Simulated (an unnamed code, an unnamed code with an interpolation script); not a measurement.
# G0W0 band structure of GaS (P6_3/mmc), part 2 of 3

Wanted: quasiparticle gap and band widths of GaS (P6_3/mmc) over the whole zone.

unnamed code; LDA, Wannier functions and G0W0, plane waves, PAW. Known limits of the many-body steps: not at the basis limit; no spin-orbit coupling.

So far. Step 2 (LDA bands): The gap is direct, at Γ.

### 3. Wannier functions (Ga:4s Ga:4p S:3p) on 12×12×4

Localised functions give a small Hamiltonian that interpolates between mesh points at no cost.

This step: maximally localised Wannier functions, LDA, plane waves, PAW; PAW set soft_1.

File input.yaml:

```yaml
crystal:
  lattice:
    - [3.585, 0.0, 0.0]
    - [-1.7925, 3.1047010726, 0.0]
    - [0.0, 0.0, 15.5]
  atoms:
    - { symbol: Ga, position: [0.3333333333, 0.6666666667, 0.17] }
    - { symbol: Ga, position: [0.6666666667, 0.3333333333, 0.67] }
    - { symbol: Ga, position: [0.3333333333, 0.6666666667, 0.33] }
    - { symbol: Ga, position: [0.6666666667, 0.3333333333, 0.83] }
    - { symbol: S, position: [0.3333333333, 0.6666666667, 0.6] }
    - { symbol: S, position: [0.6666666667, 0.3333333333, 0.1] }
    - { symbol: S, position: [0.3333333333, 0.6666666667, 0.9] }
    - { symbol: S, position: [0.6666666667, 0.3333333333, 0.4] }
kpoints:
  mp_grid: { grid: [6, 6, 2] }
hamiltonian:
  xc: lda
  pseudopotentials: { kind: paw, paw: { folder: soft_1 }, xc_functional: pbe }
scf:
  occupations: { method: fixed }
  n_extra_bands: 91
output:
  wannier:
    kmesh: [12, 12, 4]
    projections:
      - { species: Ga, l: s, shell: 4 }
      - { species: Ga, l: p, shell: 4 }
      - { species: S, l: p, shell: 3 }
    minimise: true
    write_hr: true
    seedname: w
    conv_tol: 1.0e-06
    max_iter: 20000
    stability_check: false
    disentanglement:
      window: [-1.71, 16.25]
      frozen_window: [-1.71, 10.5]
      conv_tol: 1.0e-08
```

Started as:

```sh
dft run input.yaml --threads 3 --pin off --max-ram 92160MiB --backend cuda --events-out ev --progress --plain --runs-dir out --devices 1 --max-vram 13GiB
```

Numbers of over 12 decimals in the logs are rounded to 6 here.

The program printed:

```text
[...]
GPUs: using 1 of 1 available (devices: 1).
[...]
GPU FFT provider: cuFFT
GPU libraries: cuBLAS 13.8.2, cuFFT 12.4.0, cuSOLVER 12.3.4
Crystal: 8 atoms, lattice volume = 172.520 Å³
Basis set: ecut = 420 eV, 3333 PW (Γ)
Bands: 129, of which v1, the nominal top of the filled ones, is band 38 counted from 1 (37 counted from 0)
Symmetry: 24 space group operations
[...]
k-points: 14 of 72
[...]
GPU buffer pool allocated for 62208 grid points (all kernels)
[...]
SCF iter   1: F=—  HF=-18313.673971 eV  |F-HF|=—  |Δ(HF+E_count)|=         —  Δρ=4.93e-2  dr2=1.12e1  ethr=3.10e-3  ⟨swp⟩=4.7  Hψ=6318  notcnv=0  defer=1232
[...]
SCF iter   9: F=-18311.178778 eV  HF=-18311.178778 eV  |F-HF|=3.58e-9  |Δ(HF+E_count)|=   4.98e-8  Δρ=1.59e-6  dr2=3.90e-9  ethr=1.32e-10  ⟨swp⟩=14.7  Hψ=15853  notcnv=0
SCF 1 converged in 9 iterations: F = -18311.178778 eV  dr2 = 3.90e-9
[...]
NSCF: frozen V_eff on 14 k-points
the band table was solved once the SCF had ended and its energy, with any forces and stress, was formed, with the checks that follow a solve (6719 applications of the Hamiltonian). They found nothing against the state; the energy, forces and stress were not computed again (output.eigenvalues in the input reference)
[...]
the Wannier pass solved 61 of the 576 points of its mesh, and has the states at the others by symmetry: states obtained by the crystal's operations at points that were solved too leave a residual of 4.53e-13 eV (read by the count's bands and the next), within 6.67e-6 eV
SCF converged after 9 iterations
Free energy (F): -18311.178778 eV
[...]
Internal energy: -18311.178778 eV  (E = F + TS)
E sigma→0 (E₀):  -18311.178778 eV
Fermi energy:    6.098772 eV
[...]
--- Band table (eV; the first three rows and the last of 14) ---
  k-point 0: bands = [... 34 lower, 4.5788, 4.6740, 4.6740, 6.0988, 7.5002, 8.2526, 8.7273, 8.9400, ... 87 higher]
  k-point 1: bands = [... 34 lower, 4.6432, 4.6432, 5.3171, 5.3171, 7.9858, 7.9858, 8.8146, 8.8146, ... 87 higher]
  k-point 2: bands = [... 34 lower, 4.1903, 4.3292, 4.9752, 5.8808, 8.6437, 8.9374, 9.0274, 9.3196, ... 87 higher]
  k-point 13: bands = [... 34 lower, 3.5139, 3.5139, 4.2361, 4.2361, 7.9782, 7.9782, 8.9914, 8.9914, ... 87 higher]
Wannier search: line search 1 of at most 20000: gauge-dependent spread (as the search counts it) 21.7216256 Å², largest recent change 1.5e0 Å² against conv_tol 1.0e-6 Å², 0 stops escaped
[...]
WARN: <dir> 2752 periodic images of 2752 elements of H(R) lie 4.88e-4 to 1.95e-3 Å beyond their element's nearest image, near the 9.77e-4 Å window within which an element is shared among its images; whether they share it moves the interpolated H(k) by 1.8e-3 eV (Frobenius norm, root mean square over the Brillouin zone); at the model's own mesh points H(k) does not change
```

Elapsed: 2.1 min, on 1 × NVIDIA H100 80GB HBM3 (shared by 6 runs) with 3 threads of AMD EPYC 7R13 (Zen 3), shared host; peak memory 2.3 GiB.

w.win, one line in 2:

```text
! dft wannier90 interface
! states of the run's bands (counted from 1): 1-61
num_wann  = 28
conv_tol = 1e-6
dis_win_min = -1.71
dis_froz_min = -1.71
dis_num_iter = 10000
guiding_centres = true

Ang
      -1.7925000000094649        3.104701072583606                      0.0
end unit_cell_cart
begin atoms_frac
Ga        0.6666666666666666       0.3333333333333333                     0.67
Ga        0.6666666666666666       0.3333333333333333                     0.83
S         0.6666666666666666       0.3333333333333333                      0.1
S         0.6666666666666666       0.3333333333333333                      0.4
```

Numbers from this step:

```
gauge-invariant spread     : 77.25 Å²
diagonal spread            : 0.6119 Å²
off-diagonal spread        : 8.785 Å²
total spread               : 86.64 Å²
least projectability       : 0.1267
localisation steps         : 2966
disentanglement steps      : 247
r.m.s. interpolation error : 0.001423 eV
r.m.s. error near the gap  : 0.001919 eV
```

Near the gap the model misses directly solved bands by 1.9 meV r.m.s. and by 18 meV at most in the window tested. This tests the starting bands, not the corrections carried with them.

Wannier functions, by row:

```tsv
function	x (Å)	y (Å)	z (Å)	spread (Å²)	nearest atom	distance (Å)
1	0.63	2.433	2.784	3.645	Ga1	0.742
2	2.422	0.671	10.53	3.645	Ga2	0.742
3	0.63	2.433	4.966	3.645	Ga3	0.742
4	2.422	0.671	12.72	3.645	Ga4	0.742
5	0	2.07	1.863	4.296	Ga1	0.772
6	-0.63	2.433	2.784	3.645	Ga1	0.742
7	0	1.342	2.785	3.65	Ga1	0.744
8	1.793	1.035	9.613	4.296	Ga2	0.772
9	1.163	0.671	10.53	3.645	Ga2	0.742
10	1.793	1.763	10.54	3.65	Ga2	0.744
11	0	2.07	5.887	4.296	Ga3	0.772
12	-0.63	2.433	4.966	3.645	Ga3	0.742
13	0	1.342	4.965	3.65	Ga3	0.744
14	1.793	1.035	13.64	4.296	Ga4	0.772
15	1.163	0.671	12.72	3.645	Ga4	0.742
16	1.793	1.763	12.71	3.65	Ga4	0.744
17	0.002	2.14	9.124	2.126	S5	0.189
18	-0.003	2.169	9.258	2.163	S5	0.108
19	0	1.899	9.23	2.136	S5	0.185
20	1.795	0.965	1.374	2.126	S6	0.189
21	1.79	0.935	1.508	2.163	S6	0.108
22	1.793	1.206	1.48	2.136	S6	0.185
23	0.002	2.14	14.13	2.126	S7	0.189
24	-0.002	2.169	13.99	2.163	S7	0.108
25	0	1.899	14.02	2.136	S7	0.185
26	1.795	0.965	6.376	2.126	S8	0.189
27	1.79	0.935	6.242	2.163	S8	0.108
28	1.793	1.206	6.27	2.136	S8	0.185
```

Frozen up to 4.40 eV; above it the model need not follow the bands. The electronic bands at the labelled points (eV, zero at the valence-band top):

```tsv
point	band 35	band 36	band 37	band 38	band 39	band 40	band 41	band 42
Γ	-1.52	-1.42	-1.42	0.00	1.40	2.15	2.63	2.84
halfway	-2.24	-2.07	-1.04	-0.61	2.19	2.59	2.64	2.70
M	-2.60	-2.38	-2.26	-1.67	1.43	1.46	1.93	2.19
halfway	-2.72	-2.25	-2.21	-1.67	2.15	2.17	2.28	2.93
K	-2.38	-2.38	-2.00	-2.00	1.64	2.20	3.01	3.01
halfway	-2.68	-2.32	-0.98	-0.79	2.83	2.97	3.09	3.20
Γ	-1.52	-1.42	-1.42	0.00	1.40	2.15	2.63	2.84
halfway	-1.43	-1.43	-1.30	-0.26	1.58	2.09	2.65	2.80
A	-1.46	-1.46	-0.78	-0.78	1.89	1.89	2.72	2.72
halfway	-2.13	-2.13	-0.76	-0.76	2.34	2.34	2.68	2.68
L	-2.60	-2.60	-1.97	-1.97	1.63	1.63	1.86	1.86
halfway	-2.45	-2.45	-1.89	-1.89	2.16	2.16	2.57	2.57
H	-2.58	-2.58	-1.86	-1.86	1.88	1.88	2.89	2.89
halfway	-2.74	-2.74	-0.84	-0.84	2.94	2.94	3.11	3.11
A	-1.46	-1.46	-0.78	-0.78	1.89	1.89	2.72	2.72
jump to L	-2.60	-2.60	-1.97	-1.97	1.63	1.63	1.86	1.86
halfway	-2.61	-2.44	-2.17	-1.76	1.46	1.61	1.84	2.09
M	-2.60	-2.38	-2.26	-1.67	1.43	1.46	1.93	2.19
jump to H	-2.58	-2.58	-1.86	-1.86	1.88	1.88	2.89	2.89
halfway	-2.49	-2.49	-1.92	-1.92	1.70	2.10	2.95	2.95
K	-2.38	-2.38	-2.00	-2.00	1.64	2.20	3.01	3.01
```

The same for Kohn-Sham, solved directly:

```tsv
point	band 35	band 36	band 37	band 38	band 39	band 40	band 41	band 42
Γ	-1.52	-1.42	-1.42	0.00	1.40	2.15	2.63	2.84
M	-2.60	-2.38	-2.26	-1.67	1.43	1.46	1.93	2.19
K	-2.38	-2.38	-2.00	-2.00	1.64	2.20	3.01	3.01
Γ	-1.52	-1.42	-1.42	0.00	1.40	2.15	2.63	2.84
A	-1.46	-1.46	-0.78	-0.78	1.89	1.89	2.72	2.72
L	-2.60	-2.60	-1.97	-1.97	1.63	1.63	1.86	1.86
H	-2.58	-2.58	-1.86	-1.86	1.88	1.88	2.89	2.89
A	-1.46	-1.46	-0.78	-0.78	1.89	1.89	2.72	2.72
L	-2.60	-2.60	-1.97	-1.97	1.63	1.63	1.86	1.86
M	-2.60	-2.38	-2.26	-1.67	1.43	1.46	1.93	2.19
H	-2.58	-2.58	-1.86	-1.86	1.88	1.88	2.89	2.89
K	-2.38	-2.38	-2.00	-2.00	1.64	2.20	3.01	3.01
```

### 4. G0W0 at every point of the mesh: 6×6×2 mesh, 719 empty bands, screening to 150 eV, PAW set soft_1 files

Now the one-shot GW correction: screening in the RPA, then the self-energy of the levels asked for.

This step: G0W0 on LDA, plane waves, PAW; PAW set soft_1.

input.yaml, the sections that differ from step 3:

```yaml
scf:
  occupations: { method: fixed }
gw:
  n_empty_bands: 719
  ecut_chi: 150.0
  qp_bands: [v14, c8]
  screening: { model: contour_deformation }
# crystal, kpoints, hamiltonian: as in step 3
# output: removed
```

The program printed:

```text
GPUs: using 1 of 1 available (devices: 1).
[...]
GPU FFT provider: cuFFT
GPU libraries: cuBLAS 13.8.2, cuFFT 12.4.0, cuSOLVER 12.3.4
Crystal: 8 atoms, lattice volume = 172.520 Å³
Basis set: ecut = 420 eV, 3333 PW (Γ)
Bands: 46, of which v1, the nominal top of the filled ones, is band 38 counted from 1 (37 counted from 0)
Symmetry: 24 space group operations
[...]
k-points: 14 of 72
[...]
GPU buffer pool allocated for 62208 grid points (all kernels)
[...]
SCF iter   1: F=—  HF=-18313.675684 eV  |F-HF|=—  |Δ(HF+E_count)|=         —  Δρ=4.93e-2  dr2=1.10e1  ethr=3.10e-3  ⟨swp⟩=4.8  Hψ=2222  notcnv=0  defer=78
[...]
SCF iter   9: F=-18311.178778 eV  HF=-18311.178778 eV  |F-HF|=4.24e-9  |Δ(HF+E_count)|=   1.95e-7  Δρ=2.47e-6  dr2=9.18e-9  ethr=1.32e-10  ⟨swp⟩=11.6  Hψ=2766  notcnv=0
SCF 1 converged in 9 iterations: F = -18311.178778 eV  dr2 = 9.18e-9
[...]
G₀W₀ screening: q 1/14
[... further progress lines ...]
SCF converged after 9 iterations
Free energy (F): -18311.178778 eV
[...]
Internal energy: -18311.178778 eV  (E = F + TS)
E sigma→0 (E₀):  -18311.178778 eV
Fermi energy:    6.098778 eV
[...]
--- Band table (eV; the first three rows and the last of 14) ---
  k-point 0: bands = [... 34 lower, 4.5788, 4.6740, 4.6740, 6.0988, 7.5002, 8.2526, 8.7273, 8.9400, ... 4 higher]
  k-point 1: bands = [... 34 lower, 4.6432, 4.6432, 5.3171, 5.3171, 7.9858, 7.9858, 8.8146, 8.8146, ... 4 higher]
  k-point 2: bands = [... 34 lower, 4.1903, 4.3292, 4.9752, 5.8808, 8.6437, 8.9374, 9.0274, 9.3196, ... 4 higher]
  k-point 13: bands = [... 34 lower, 3.5139, 3.5139, 4.2361, 4.2361, 7.9782, 7.9782, 8.9914, 8.9914, ... 4 higher]
--- G₀W₀: contour deformation, 7 samples at zero and on the imaginary axis and 3 off it, 72 q-points, 719 empty bands' worth ---
  eigenvalues of the whole cell's RPA ε∞ on this k-mesh (on a slab, of 1 + 4πα/V) = 5.8717, 7.2625, 7.2625; static W/v taken at q = 0 is 0.141035
  bands read: the sum over 757 bands ends inside a degenerate multiplet in 9 slots, whose members it reads at an even weight; the widest, k=1: bands 757 to 760 (counted from 1) at 1/4 each
    ik  band        ε_KS         Σx   Σc(E_QP)       V_xc       Z   E_QP_lin       E_QP  E_QP is
     0    25     -0.9197   -17.3721     4.1366   -12.7183  0.7161    -1.4342    -1.4369  root
     0    26     -0.4433   -17.6021     3.8373   -13.2622  0.6900    -0.9393    -0.9459  root
     0    27      1.3635   -17.9153     3.4324   -13.9300  0.6711     0.8121     0.8107  root
     0    28      2.5696   -18.6326     2.6408   -15.4503  0.7158     2.0171     2.0282  root
     0    29      4.4677   -19.0098     1.8993   -16.4892  0.7524     3.8406     3.8465  root
     0    30      4.4677   -19.0098     1.8993   -16.4892  0.7524     3.8406     3.8465  root
     0    31      4.5593   -19.1510     1.8798   -16.6546  0.7528     3.9370     3.9427  root
     0    32      4.5593   -19.1510     1.8798   -16.6546  0.7528     3.9370     3.9427  root
     0    33      4.5633   -16.0842     1.6388   -13.8507  0.7521     3.9608     3.9687  root
     0    34      4.5788   -19.0822     1.8545   -16.6128  0.7535     3.9584     3.9640  root
     0    35      4.5788   -19.0822     1.8545   -16.6128  0.7535     3.9584     3.9640  root
     0    36      4.6740   -19.2260     1.8308   -16.7856  0.7539     4.0591     4.0645  root
     0    37      4.6740   -19.2260     1.8308   -16.7856  0.7539     4.0591     4.0645  root
     0    38      6.0988   -17.4902     1.1958   -15.7230  0.7612     5.5239     5.5274  root
[...]
13    42      8.9914    -9.7561    -4.3135   -14.7700  0.7753     9.6990     9.6918  root
    13    43     10.3930    -8.1691    -4.5284   -13.1901  0.7613    10.8894    10.8857  root
    13    44     10.3930    -8.1691    -4.5284   -13.1901  0.7613    10.8894    10.8857  root
    13    45     10.9362    -6.1558    -4.7255   -11.3417  0.7563    11.3984    11.3967  root
    13    46     10.9362    -6.1558    -4.7255   -11.3417  0.7563    11.3984    11.3967  root
```

Wall time 4.3 min (1 × NVIDIA H100 80GB HBM3 (shared by 6 runs) with 3 threads); peak memory 2.4 GiB.

Numbers from this step:

```
bands summed                                 : 757
RPA ε∞ on this mesh (eigenvalues)            : 5.872, 7.263, 7.263
plane waves in the screening matrix          : 739
q-points in the mesh                         : 72
G0W0 gap on the mesh                         : 2.385 eV
k of the valence top                         : 0, 0, 0
k of the conduction bottom                   : 0, -0.5, 0
starting gap on the mesh                     : 1.401 eV
Z at the valence top                         : 0.7612
Z at the conduction bottom                   : 0.7912
least direct G0W0 gap on the computed points : 2.621 eV
```

The gap on the mesh goes from 1.40 eV to 2.39 eV, a correction of +0.98 eV, though a band edge has moved to another state.

### 5. Interpolating the corrections

A script adds the corrections, carried to the Wannier functions and back, to the LDA levels, along the path and on a 26×26×4 mesh.

| Quantity | Value |
| --- | --- |
| G0W0 gap over the zone | 2.385 eV |
| valence top at | Γ |
| conduction bottom at | M |
| starting gap over the zone | 1.401 eV |
| least direct G0W0 gap | 2.621 eV |
| G0W0 gap on the mesh | 2.385 eV |
| valence width, start | 7.661 eV |
| valence width, G0W0 | 7.608 eV |
| gap by a rigid shift | 2.385 eV |

Levels solved directly plus the interpolated quasiparticle correction. Limits: finite bands, cutoff and mesh; no spin-orbit coupling. Quasiparticle bands along the path, in eV, zero at the valence-band top of each set:

```tsv
point	band 35	band 36	band 37	band 38	band 39	band 40	band 41	band 42
Γ	-1.56	-1.46	-1.46	0.00	2.62	3.38	3.85	4.06
halfway	-2.31	-2.14	-1.07	-0.61	3.27	3.74	3.86	3.97
M	-2.68	-2.47	-2.28	-1.70	2.39	2.67	2.93	3.44
halfway	-2.80	-2.36	-2.25	-1.71	3.09	3.11	3.52	4.22
K	-2.48	-2.48	-2.02	-2.02	2.55	3.13	4.31	4.31
halfway	-2.74	-2.40	-1.02	-0.81	3.87	4.15	4.27	4.50
Γ	-1.56	-1.46	-1.46	0.00	2.62	3.38	3.85	4.06
halfway	-1.47	-1.47	-1.29	-0.22	2.77	3.30	3.87	4.02
A	-1.50	-1.50	-0.74	-0.74	3.07	3.07	3.94	3.94
halfway	-2.19	-2.19	-0.78	-0.78	3.45	3.45	3.93	3.93
L	-2.68	-2.68	-1.99	-1.99	2.64	2.64	3.04	3.04
halfway	-2.55	-2.55	-1.92	-1.92	3.10	3.10	3.81	3.81
H	-2.66	-2.66	-1.91	-1.91	2.80	2.80	4.16	4.16
halfway	-2.80	-2.80	-0.87	-0.87	4.03	4.03	4.37	4.37
A	-1.50	-1.50	-0.74	-0.74	3.07	3.07	3.94	3.94
jump to L	-2.68	-2.68	-1.99	-1.99	2.64	2.64	3.04	3.04
halfway	-2.69	-2.53	-2.20	-1.78	2.46	2.78	2.84	3.32
M	-2.68	-2.47	-2.28	-1.70	2.39	2.67	2.93	3.44
jump to H	-2.66	-2.66	-1.91	-1.91	2.80	2.80	4.16	4.16
halfway	-2.57	-2.57	-1.96	-1.96	2.62	3.01	4.23	4.23
K	-2.48	-2.48	-2.02	-2.02	2.55	3.13	4.31	4.31
```

The same for LDA:

(Unchanged from step 3.)

Minima of the lowest conduction band, from levels solved directly at the displaced points, plus the interpolated correction; masses are left empty at degenerate points, on flat bands and where the interpolated correction rules the curvature; G0W0 masses are rough. Conduction valleys, by row:

```tsv
point	k (reciprocal lattice)	valleys in the zone	G0W0 level above the valence top (eV)	LDA level above the valence top (eV)	G0W0 principal masses (m_e)	LDA principal masses (m_e)
M	-0.500 0.000 0.000	3	2.385	1.43	-	-
K	0.333 0.333 0.000	2	2.552	1.637	0.456 0.457 0.538	0.462 0.462 0.583
Γ	0.000 0.000 0.000	1	2.621	1.401	0.189 0.192 0.236	0.175 0.177 0.177
```

Second differences of levels solved directly at the displaced points, plus the interpolated correction, at the quasiparticle band edges; no spin-orbit coupling; left empty where the band is flat or the interpolated correction rules the curvature. Effective masses, by row:

```tsv
carrier	point	Cartesian direction	band	LDA mass (m_e)	G0W0 mass (m_e)
hole	Γ	100	38	2.768	2.255
hole	Γ	010	38	2.781	2.174
hole	Γ	001	38	0.13	0.163
hole	Γ	110	38	2.768	2.21
hole	Γ	111	38	0.356	0.427
electron	M	100	39	0.889	0.806
electron	M	010	39	0.317	0.324
```

Corrections by starting level (eV, on the run's own energy scale, so only their differences matter):

```tsv
start	correction
-7.66	−0.52
-6.82	−0.51
-5.94	−0.52
-4.39	−0.63
-3.69	−0.64
-2.98	−0.65
-2.68	−0.63
-2.36	−0.64
-1.60	−0.62
-1.12	−0.61
0.00	−0.57
1.63	+0.44
1.88	+0.35
2.54	+0.67
3.08	+0.61
4.13	+0.44
4.57	+0.65
5.11	+0.60
```

(Continued in part 3 of 3.)

[Paths, hosts, dates, memory and timing lines, banners, echoed tables and standing remarks are left out of the program output.]

[Logs are printed without paths, hosts, clocks, repeated set-up lines and the standing remarks that a program may print on its own settings, such as how far it seeks lower states.]

[Runs of the session that timed out or met a known fault of the program may be left out.]

[Hosts, paths, dates, database ids (printed as entryN), source tags and the programs' standing remarks are cut or masked in the printed files.]
